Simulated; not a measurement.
Rows from a G0W0 calculation on HgS (P3_221) (G0W0 on PBE, plane waves, PAW; 6×6×2 mesh, 985 empty bands, screening to 190 eV), in eV. Spin-orbit coupling is left out.

| row | k | band | start | Σx | Σc at the solution | Vxc |
| --- | --- | --- | --- | --- | --- | --- |
| A | Γ | v1 | 6.473 | -19.865 | 2.326 | -16.753 |
| B | Γ | c1 | 8.182 | -14.542 | -2.939 | -17.658 |
| C | Γ | c2 | 9.938 | -9.756 | -3.822 | -13.764 |
| D | (0.000, 0.000, -0.500) | c1 | 8.960 | -13.145 | -3.519 | -16.919 |
| E | (0.000, 0.000, -0.500) | v1 | 6.485 | -20.021 | 2.350 | -16.878 |

Q: Work out each quasiparticle level and how far it moved.

The quasiparticle equation reads E = start + Σx + Σc(E) − Vxc.

| row | E (eV) | shift (eV) |
| --- | --- | --- |
| A | 5.688 | −0.785 |
| B | 8.360 | +0.177 |
| C | 10.123 | +0.186 |
| D | 9.216 | +0.255 |
| E | 5.693 | −0.793 |

Limits: not at the basis limit; no spin-orbit coupling.

Cost of the run (G0W0, PBE, HgS, 6 atoms, k-mesh 6×6×2, cutoff 420 eV, 985 empty bands, screening cutoff 190 eV, contour deformation): 2.2 min of wall time on 1 × NVIDIA H100 80GB HBM3 (shared by up to 3 runs) with 3 threads of AMD EPYC 7R13 (Zen 3), shared host.

[Runs of the session that timed out or met a known fault of the program may be left out.]

[Cells called generated may have been cut or substituted from an entry of the Crystallography Open Database or the Materials Project.]

[Hosts, paths, dates, database ids (printed as entryN), source tags and the programs' standing remarks are cut or masked in the printed files.]
